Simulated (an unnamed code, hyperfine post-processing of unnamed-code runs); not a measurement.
# Rb2MnF5: isotropic lines and sites in a paramagnetic 87Rb spectrum

Calculated values: DFT, PBEsol+U, plane-wave PAW, default files (PAW set soft_2), collinear spin, scalar-relativistic (unnamed code), contact and point-dipole shifts scaled to 298 K with Θ = 0 K (a pure Curie law); spin-only moments, above the ordering temperature.

```cif
data_structure
_symmetry_space_group_name_H-M 'P 1'
_symmetry_Int_Tables_number 1
_cell_length_a 8.3274
_cell_length_b 5.9855
_cell_length_c 5.9855
_cell_angle_alpha 90.000
_cell_angle_beta 90.000
_cell_angle_gamma 90.000
_cell_volume 298.34
loop_
_atom_site_label
_atom_site_type_symbol
_atom_site_fract_x
_atom_site_fract_y
_atom_site_fract_z
_atom_site_occupancy
Rb1 Rb 0.25000 0.50000 0.00000 1
Rb2 Rb 0.75000 0.50000 0.00000 1
Rb3 Rb 0.25000 0.00000 0.50000 1
Rb4 Rb 0.75000 0.00000 0.50000 1
Mn5 Mn 0.00000 0.00000 0.00000 1
Mn6 Mn 0.50000 0.00000 0.00000 1
F7 F 0.00000 0.77948 0.22052 1
F8 F 0.50000 0.77948 0.22052 1
F9 F 0.00000 0.22052 0.22052 1
F10 F 0.50000 0.22052 0.22052 1
F11 F 0.00000 0.22052 0.77948 1
F12 F 0.50000 0.22052 0.77948 1
F13 F 0.00000 0.77948 0.77948 1
F14 F 0.50000 0.77948 0.77948 1
F15 F 0.25000 0.00000 0.00000 1
F16 F 0.75000 0.00000 0.00000 1
```

87Rb MAS at 9.4 T (131.4 MHz), 62.5 kHz, 298 K; contact and dipolar shift alone, no orbital or quadrupolar part; lines under 1.5 % of the strongest are left out. Lines of the NMR spectrum (strongest = 100):

| position (ppm) | intensity |
| --- | --- |
| -398.0 | 7.6 |
| 77.5 | 28 |
| 553.1 | 81 |
| 1028.7 | 100 |
| 1504.2 | 78 |
| 1979.8 | 29 |
| 2455.3 | 7.9 |

**Question.** Which lines are isotropic ones rather than spinning sidebands, and which Rb atoms give them?

Sidebands are spaced by 476 ppm (the spinning rate over the resonance of 131.4 MHz). An isotropic line need not be the tallest: it is the area-weighted centre of its own family of sidebands, and the one that stays put when the rate is changed. Isotropic shifts: 1029 ppm for atom 1 and the 3 atoms equivalent to it (4 Mn through links of 90 to 95° (12)), reduced anisotropy 1219 ppm.

The run (unnamed code, SCF and fields at the nuclei, PBEsol+U, spin-polarised, Rb2MnF5, 16 atoms, k-mesh 3×4×4, cutoff 420 eV) took 17 s on 4 threads of Arm Neoverse V2, shared host.

[Logs are printed without paths, hosts, clocks, repeated set-up lines and the standing remarks that a program may print on its own settings, such as how far it seeks lower states.]

[Hosts, paths, dates, database ids (printed as entryN), source tags and the programs' standing remarks are cut or masked in the printed files.]
